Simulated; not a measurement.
# Collinear magnetic orders of GeRh

Does GeRh prefer parallel or opposed moments?

Main program and level: unnamed code; PBE; plane-wave spin-polarised DFT, collinear, PAW, self-consistent single point; PAW set soft_1.

Most raw output is cut from this account.

### 1. The starting structure

It takes space group P2_13 (No. 198, cubic). Conventional cell: a = 4.908 Å, b = 4.908 Å, c = 4.908 Å, α = 90.00°, β = 90.00°, γ = 90.00°. Nearest to Ge lie 4 Rh at 2.42 to 2.47 Å. Nearest to Rh lie 4 Ge at 2.42 to 2.47 Å. Farther neighbours are not listed.

### 2. Run 1 (ferro ++++)

The first start has every moment pointing the same way.

The input, input.yaml:

```yaml
crystal:
  lattice:
    - [4.90838903, 0.0, 0.0]
    - [0.0, 4.90838903, 0.0]
    - [0.0, 0.0, 4.90838903]
  atoms:
    - { symbol: Ge, position: [0.16628187, 0.33371813, 0.66628187] }
    - { symbol: Ge, position: [0.33371813, 0.66628187, 0.16628187] }
    - { symbol: Ge, position: [0.66628187, 0.16628187, 0.33371813] }
    - { symbol: Ge, position: [0.83371813, 0.83371813, 0.83371813] }
    - { symbol: Rh, position: [0.88220944, 0.61779056, 0.38220944], spin: 1.0 }
    - { symbol: Rh, position: [0.61779056, 0.38220944, 0.88220944], spin: 1.0 }
    - { symbol: Rh, position: [0.38220944, 0.88220944, 0.61779056], spin: 1.0 }
    - { symbol: Rh, position: [0.11779056, 0.11779056, 0.11779056], spin: 1.0 }
magnetization:
  spin_polarized: true
kpoints:
  mp_grid: { grid: [6, 6, 6] }
hamiltonian:
  xc: pbe
  pseudopotentials: { kind: paw, paw: { folder: soft_1 } }
scf:
  occupations: { method: fermi_dirac, width: 0.05 }
  lower_state_search: "off"
checkpoint:
  write: ground.run
  compress: false
  write_wavefunctions: false
  write_every: 100000
```

Run with:

```bash
dft run input.yaml --threads 4 --pin off --max-ram 15360MiB --backend cpu --events-out ev --progress --plain --runs-dir out
```

Run time: 15 s. Hardware: 4 threads of Arm Neoverse V2, shared host; peak memory 0.67 GiB.

The site moment vanishes on all atoms.

The run ends non-magnetic by the rule used here (no moment over 0.15 μB; the largest is 0.000).

### 3. Run 2 (antiferro ++−−)

Now an order with opposed moments, at the same cutoff and smearing.

input.yaml, as its differences from that of step 2:

```diff
@@ -12,4 +12,4 @@
     - { symbol: Rh, position: [0.61779056, 0.38220944, 0.88220944], spin: 1.0 }
-    - { symbol: Rh, position: [0.38220944, 0.88220944, 0.61779056], spin: 1.0 }
-    - { symbol: Rh, position: [0.11779056, 0.11779056, 0.11779056], spin: 1.0 }
+    - { symbol: Rh, position: [0.38220944, 0.88220944, 0.61779056], spin: -1.0 }
+    - { symbol: Rh, position: [0.11779056, 0.11779056, 0.11779056], spin: -1.0 }
 magnetization:
```

Elapsed: 51 s, on 4 threads; peak memory 1.2 GiB.

The site moment vanishes on all atoms.

The run ends non-magnetic by the rule used here (no moment over 0.15 μB; the largest is 0.000).

### 4. Order 3, typed as ferri +++−

The density is converged from the given moments; the state reached depends on that start.

input.yaml, as its differences from that of step 3:

```diff
@@ -12,3 +12,3 @@
     - { symbol: Rh, position: [0.61779056, 0.38220944, 0.88220944], spin: 1.0 }
-    - { symbol: Rh, position: [0.38220944, 0.88220944, 0.61779056], spin: -1.0 }
+    - { symbol: Rh, position: [0.38220944, 0.88220944, 0.61779056], spin: 1.0 }
     - { symbol: Rh, position: [0.11779056, 0.11779056, 0.11779056], spin: -1.0 }
```

Elapsed: 27 s, on 4 threads; peak memory 0.82 GiB.

The site moment vanishes on all atoms.

The run ends non-magnetic by the rule used here (no moment over 0.15 μB; the largest is 0.000).

### 5. Summary of results

```yaml
lowest_state_found: non-magnetic
starts_that_kept_a_moment: 0 of 3
```

In words: None of the 3 starts keeps a moment, so these runs find no magnetism at this level; orders in larger cells may still exist. The runs' energies spread over under 0.001 meV an atom.

To bear in mind: Only free energies at a smearing of 0.05 eV are compared; with states at the Fermi level the differences shift at zero width. Only the starts of this study were tried; further patterns, canted and longer-period orders are not in the ranking. The cell is a computed entry of a database, at its computed volume; whether it is the phase that this substance takes at low temperature was not checked, so the results belong to this structure alone. The program's own search for lower states was off in the run that this rests on.

[Logs and program files are shortened in this print: banners, set-up blocks, solver, clock and traceback lines can be left out without a mark of their own.]

[Logs are printed without paths, hosts, clocks, repeated set-up lines and the standing remarks that a program may print on its own settings, such as how far it seeks lower states.]

[Hosts, paths, dates, database ids (printed as entryN), source tags and the programs' standing remarks are cut or masked in the printed files.]

[Where a cell is said to come from a database of computed structures, the database is the Materials Project.]
